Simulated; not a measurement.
# Charge state +1 of Li_B in BP (F-43m), part 2 of 2

Aim: the structure, spin and electronic states of Li_B in BP (F-43m) with charge +1. The model is a cell of 54 host atoms with 1 B taken out and 1 Li put in.

Plane-wave PAW DFT, r2SCAN; relaxation and single points of a defect supercell at fixed charge in a uniform background.

So far: Starting point; Geometry, r2SCAN.

## 3. Single point

Level of this step: plane-wave PAW DFT, r2SCAN; single point of a charged defect supercell on the structure relaxed with r2SCAN; PAW set soft_1.

This run also reports how far each state near the gap is spread, and the spin density at the nuclei.

Input file qp1_M1.point/input.yaml:

```yaml
crystal:
  checkpoint: "../qp1_M1.relax.run"
  host: checkpoint
total_charge: 1
basis:
  ecutwfc: 500
  xc_grid: 2
hamiltonian:
  xc: r2scan
  pseudopotentials: { kind: paw, paw: { folder: soft_1 } }
kpoints:
  mp_grid: { grid: [2, 2, 2], shift: [0.5, 0.5, 0.5] }
magnetization:
  spin_polarized: true
  initial_magnetization: 1
  spin_locking: { lock_magnetization: hard }
scf:
  occupations: { method: fixed }
  max_iter: 60
output:
  forces: true
  eigenvalues: true
  charged_corrections:
    epsilon: 9.31
    static_epsilon: 9.42
    defect_position: [0.666667, 0.333333, 0.666667]
  eigenstates: { localisation: true }
  populations: true
  efg: {}
checkpoint:
  read: "../qp1_M1.relax.run"
  write: "../qp1_M1.point.run"
  compress: false
  write_wavefunctions: false
  write_every: 100000
```

Run with:

```
$ dft run input.yaml --threads 4 --pin off --max-ram 7536MiB --backend cpu --events-out ev --progress --plain --runs-dir out
```

Numbers of over 12 decimals in the logs are rounded to 6 here.

The log of the run:

```text
[...]
crystal.checkpoint: the structure is that of <dir>, a `relax` run, at its step 8: its result, under r2scan at a charge of 1 e; 54 atoms read, 0 with a starting moment; crystal.structure_sha256 for this input is
[...]
Crystal: 54 atoms, lattice volume = 630.129 Å³
Basis set: ecut = 500 eV, 16049 PW (Γ), exchange–correlation on 144×144×144 points (8 copies of the dense FFT grid, shifted against one another)
Bands: 162, of which v1, the nominal top of the filled ones, is band 108 counted from 1 (107 counted from 0)
Symmetry: 1 space group operations
[...]
k-points: 4 of 8 (time reversal used)
[...]
Stability of the state it starts from, as read at its close in the collinear treatment: not read, because the mixer in use, unlike msr1, does not test its closes by its own steps (another_mixer); its run was given moments
Starting moments: Σ|m| = 1 μB on 54 of 54 sites; this step starts from the density that it was given
[...]
SCF iter   1: F=—  HF=-24804.448728 eV  |F-HF|=—  |Δ(HF+E_count)|=         —  Δρ=3.30e-7 (↑3.30e-7 ↓3.20e-7)  dr2=2.24e-9  dr2_τ=9.64e-12  dr2_m=3.71e-12  M=1.000 μB ∫|m|=1.102 μB  β_m=1.20  ethr=3.31e-12  ⟨swp⟩=3.5  Hψ=3058  notcnv=0
[...]
SCF iter   2: F=-24804.448728 eV  HF=-24804.448728 eV  |F-HF|=6.18e-10  |Δ(HF+E_count)|=  4.51e-10  Δρ=2.45e-7 (↑2.45e-7 ↓2.45e-7)  dr2=1.26e-9  dr2_τ=5.48e-12  dr2_m=4.77e-13  M=1.000 μB ∫|m|=1.102 μB  ethr=1.04e-12  ⟨swp⟩=2.0  Hψ=2188  notcnv=0
SCF 1 converged in 2 iterations: F = -24804.448728 eV  dr2 = 1.26e-9
[...]
this state was not tested for a lower state beside it, because the mixer in use, unlike msr1, does not test its closes by its own steps (another_mixer; see scf.mixing.algorithm and scf.lower_state_search)
SCF converged after 2 iterations
Magnetization: 1.0000 μB (108.0000 up, 107.0000 down)
Absolute magnetization: 1.1041 μB (∫|ρ↑−ρ↓|, with the PAW one-centre terms)
[...]
Per-site moments (μB) at R_I (Å): [(0.000181576, 0.807758), (0.00478091, 0.807710), (-0.000420277, 0.808375), [... 51 left out ...]
Free energy (F): -24804.448728 eV
[...]
Internal energy: -24804.448728 eV  (E = F + TS)
E sigma→0 (E₀):  -24804.448728 eV
Fermi energy:    9.420569 (↑ 9.460424, ↓ 9.235322) eV
[...]
--- Forces (eV/Å), atoms counted from 1 ---
  atom   1  B     -0.00026401    -0.00017037     0.00110118
  atom   2  P     -0.00333998    -0.00158670     0.00215143
  [... 2 atoms left out ...]
  atom   5  B      0.00334876    -0.00369331    -0.00122767
  [... 3 atoms left out ...]
  atom   9  B      0.00255221    -0.00072797    -0.00349705
  [... 12 atoms left out ...]
  atom  22  P      0.00654538     0.00674120     0.00363356
  [... 1 atom left out ...]
  atom  24  P     -0.00375148    -0.00542726     0.00297215
  atom  25  B      0.00184912     0.00380740    -0.00214432
  [... 2 atoms left out ...]
  atom  28  P      0.00473729    -0.00342371     0.00304707
  [... 8 atoms left out ...]
  atom  37  B      0.00005770     0.00168943    -0.00124168
  [... 2 atoms left out ...]
  atom  40  P     -0.00302962     0.00335588     0.00135124
  [... 6 atoms left out ...]
  atom  47  Li    -0.00178163    -0.00231375    -0.00342260
  [... 3 atoms left out ...]
  atom  51  B     -0.00203473     0.00322422    -0.00481814
  [... 3 atoms left out ...]
  max |Σ_I F_I| component: 4.02e-3 eV/Å
--- PAW observables at the nuclei: V_zz in 10²¹ V/m², potentials from the cell's mean, atoms counted from 1 ---
  [... 8 lines on atoms farther from the defect left out ...]
  atom   5  B  V_zz =    +0.309967   η = 0.0743   by run symmetry: allowed
            electrostatic potential = -325.644795 V   contact ρ = 485.174602 e/Å³   contact ρ_s (e/Å³): all electrons +0.013283, valence +0.020259
  [... 6 lines on atoms farther from the defect left out ...]
  atom   9  B  V_zz =    +0.411318   η = 0.1702   by run symmetry: allowed
[...]
atom  22  P  V_zz =    -3.007336   η = 0.1079   by run symmetry: allowed
[...]
atom  24  P  V_zz =    -1.497162   η = 0.8095   by run symmetry: allowed
[...]
atom  25  B  V_zz =    +0.411918   η = 0.1828   by run symmetry: allowed
[...]
atom  28  P  V_zz =    -2.114620   η = 0.2398   by run symmetry: allowed
[...]
atom  37  B  V_zz =    +0.302253   η = 0.0824   by run symmetry: allowed
[...]
atom  40  P  V_zz =    -1.486651   η = 0.8051   by run symmetry: allowed
[...]
atom  47  Li V_zz =    -0.109759   η = 0.6805   by run symmetry: allowed
[...]
atom  51  B  V_zz =    +0.265094   η = 0.1713   by run symmetry: allowed
[...]
--- Charged-cell corrections in eV (Makov–Payne, q = +1.000 e, ε = 9.310 of the electrons, 9.420 with the ions) ---
[...]
E_corr1          = +0.260537  (monopole, q²α_M/2εL)
  F Makov-Payne    = n/a  (the rows are of the electrons' constant alone; dft place-levels tells what screens the charge)
[...]
--- Band table (eV; the first three rows and the last of 8) ---
[...]
[... further k-points left out ...]
--- Löwdin populations: 54 sites ---
  site symbol       q [e]    m [muB]
     0      B      3.6271     0.0003
     1      P      4.2564     0.0117
  [... 2 atoms left out ...]
     4      B      3.6178     0.0118
  [... 3 atoms left out ...]
     8      B      3.6125     0.0006
  [... 12 atoms left out ...]
    21      P      4.6440     0.3442
  [... 1 atom left out ...]
    23      P      4.5856     0.0551
    24      B      3.6124     0.0002
  [... 2 atoms left out ...]
    27      P      4.6167     0.1636
  [... 8 atoms left out ...]
    36      B      3.6182     0.0121
  [... 2 atoms left out ...]
    39      P      4.5844     0.0474
  [... 6 atoms left out ...]
    46     Li      2.3605     0.0066
  [... 3 atoms left out ...]
    50      B      3.6172     0.0069
  [... 3 atoms left out ...]
  spilling = 0.008492 (of n_electrons = 215.000000)
```

Run time: 57 s. Hardware: 4 threads of Arm Neoverse V1, shared host; peak memory 2.9 GiB.

From eigenstates.tsv, first k-point; energies on the run's zero. The participation number counts the atoms that a state is spread over, of 54; bands count from 0.

```
spin  band  energy (eV)  occupation  participation  largest share on  share
down   101        7.804        1.00           45.1               P42   0.04
down   102        7.809        1.00           44.8               P46   0.04
down   103        7.871        1.00           41.5               P48   0.04
down   104        8.479        1.00           39.8               P40   0.05
down   105        8.489        1.00           40.3               P28   0.06
down   106        9.235        1.00            9.1               P22   0.28
down   107        9.616        0.00           15.1               P40   0.15
down   108        9.656        0.00           13.6               P28   0.21
down   109       11.077        0.00           51.7               P54   0.03
down   110       11.082        0.00           51.9               P50   0.03
down   111       11.147        0.00           51.1               P14   0.03
  up   102        7.788        1.00           44.7               P46   0.04
  up   103        7.810        1.00           39.4               P22   0.05
  up   104        8.430        1.00           38.4               P28   0.07
  up   105        8.454        1.00           39.1               P40   0.05
  up   106        8.766        1.00           12.8               P22   0.22
  up   107        9.460        1.00           17.3               P28   0.17
  up   108        9.551        0.00           15.9               P40   0.15
  up   109       11.061        0.00           51.8               P50   0.03
  up   110       11.062        0.00           51.8               P54   0.03
  up   111       11.110        0.00           51.6                P8   0.03
  up   112       11.352        0.00           48.3               P30   0.03
```

Löwdin populations of the atoms near the centre, and their excess over far atoms of the same element, which can also hold differences between inequivalent host sites (the log counts sites from 0):

```csv
atom,distance from the centre (Å),electrons,excess
Li47,0.09,2.360,-
P40,2.16,4.584,0.320
P24,2.17,4.586,0.322
P28,2.18,4.617,0.353
P22,2.22,4.644,0.380
B9,3.21,3.612,-0.013
B5,3.21,3.618,-0.007
B25,3.21,3.612,-0.013
```

The largest moments in the atoms' spheres: P22 0.10, Li47 0.05, P28 0.05, P34 0.02, P24 0.02, P20 0.02 μB.

Contact couplings A = (2/3) μ0 ge μB gN μN ρs / (2S h), for each element's most abundant magnetic isotope:

```csv
atom,isotope,distance from the centre (Å),contact spin density (e/Å³),A (MHz)
P22,31P,2.22,0.639,171.5
P28,31P,2.18,0.342,91.7
P34,31P,4.94,0.155,41.5
P20,31P,4.94,0.124,33.2
P4,31P,4.94,0.122,32.8
P24,31P,2.17,0.110,29.6
P40,31P,2.16,0.0959,25.7
Li47,7Li,0.09,0.0786,20.2
P16,31P,4.94,0.0497,13.3
P32,31P,4.94,0.0496,13.3
```

From the caveats of place-levels on the r2SCAN run of this state at a 2×2×2 shifted mesh, each cut to its opening words:

- charge +1 (1 μB): its alignment with the host at atomic sites is doubtful: the mean over the far sites moves by -0.1252 eV from their farther parts to their nearer, more than [...]
- charge +1 (1 μB): filled levels lie above empty ones at the fixed electron count
- charge +1 (1 μB): flagged: stability check not made

## 4. Summary of results

```json
{"charge": "+1", "total moment": "1.00 μB, locked in the input", "energy gained in the first finished relaxation of this state as set up": "3.13 eV, from the randomly displaced start", "largest displacement from the ideal sites": "0.26 Å", "neighbours of Li47": "P 2.13, P 2.18, P 2.21, P 2.22, B 3.15, B 3.16, B 3.18, B 3.20, B 3.20, B 3.21, B 3.22 Å", "move of Li47 off its site": "0.09 Å", "states at the filling edge": "highest filled above lowest empty"}
```

At charge +1 the cell relaxes by 3.13 eV from its start (a figure that depends in part on that start) in its first finished relaxation; after the last one (r2SCAN) atoms stand up to 0.26 Å from the ideal sites. place-levels (r2SCAN) holds charge +1 at 1 μB (lowest) and 3 μB (0.38 eV over the lowest), and puts (+1/0) at -0.01 eV above the valence top, with a gap of 1.41 eV. The energy fell by 3.129 eV from the randomly displaced start; against the sites as typed, P22 ends farthest off, by 0.26 Å, once the mean shift is taken out. Against a neutral run at the same places, place-levels reads the difference in charge as narrow (1.34 Å where it is widest against the cell, wide from 1.36 Å); the carrier so read can be that of either run. Under r2SCAN at a 2×2×2 shifted mesh, the highest filled level lies above the lowest empty one, over k-points or spin channels, which fixed occupations don't describe. Keep in mind: r2SCAN makes the gap too small and tends to spread out bound carriers.

[Logs are printed without paths, hosts, clocks, repeated set-up lines and the standing remarks that a program may print on its own settings, such as how far it seeks lower states.]

[Hosts, paths, dates, database ids (printed as entryN), source tags and the programs' standing remarks are cut or masked in the printed files.]

[A defect's name tells the site on which it was built; relaxed atoms can leave that site.]

[For some hosts the program warned that the k-mesh of the response run may be too coarse for force constants and the static dielectric constant; such warnings are not shown here.]
